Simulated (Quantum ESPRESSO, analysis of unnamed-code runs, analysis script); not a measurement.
Computed results, one entry a study. Some values are withheld and marked by numbers in brackets.

**SnO2 (P4_2/mnm):B_Sn, transition levels from a 72-atom cell (Quantum ESPRESSO)**

The cell holds 72 atoms: 23 Sn, 48 O and 1 B. Its edges and angles: a = 9.545 Å, b = 9.545 Å, c = 9.642 Å, α = 90.0°, β = 90.0°, γ = 90.0°. It derives from SnO2 (space group P4_2/mnm). Nearest the centre at fractional (0.500, 0.500, 0.667): B68 at 1.09 Å, O71 at 1.91 Å, O28 at 1.91 Å, O45 at 1.91 Å, O18 at 2.09 Å, O34 at 2.12 Å, O51 at 2.12 Å, Sn56 at 3.10 Å.

| Quantity | Value |
| --- | --- |
| method | Quantum ESPRESSO plane-wave DFT, PBEsol, GBRV 1.5 PBEsol potentials; relaxation of all atoms of a defect supercell (and 2 further levels or steps) |
| program | Quantum ESPRESSO 7.5 and analysis script |
| settings of one run | k points one point (1/4, 1/4, 1/4), cutoff 544.228 eV, 311 bands, valence B: 3.0, Sn: 14.0, O: 6.0 e, potential kinds B: us, Sn: us, O: us, pp set GBRV 1.5 PBEsol, ecut scale 0.9, cell from relaxed with Quantum ESPRESSO at this level in an earlier run |
| cost | 2 runs, 34 min in all on 4 MPI ranks of Arm Neoverse V1, shared host (the runs of this entry) |
| notes | The program’s warnings: SCF correction compared to forces is large and the system is metallic, specify occupations. Limits: one k-point off the zone centre stands for the whole zone; PBEsol makes the gap too small and tends to spread out bound carriers; spin–orbit coupling, which can matter with heavy atoms, is left out. |
| gap of the host | 0.90 eV |
| level (0/minus 1) | [1] |
| formation energy at charge 0, Fermi level at the valence top, the exchanged atoms from their elements | 3.28 eV |
| formation energy at charge minus 1, Fermi level at the valence top, the exchanged atoms from their elements | 3.67 eV |

Fill in the bracketed values.

[1] level (0/minus 1) (Sn23BO48 (B_Sn)): 0.39 eV above the valence top. With Quantum ESPRESSO, B_Sn has (0/−1) at 0.39 eV above the valence top, in a gap of 0.90 eV (charges −1 to 0 were run).

[Hosts, paths, dates, database ids (printed as entryN), source tags and the programs' standing remarks are cut or masked in the printed files.]
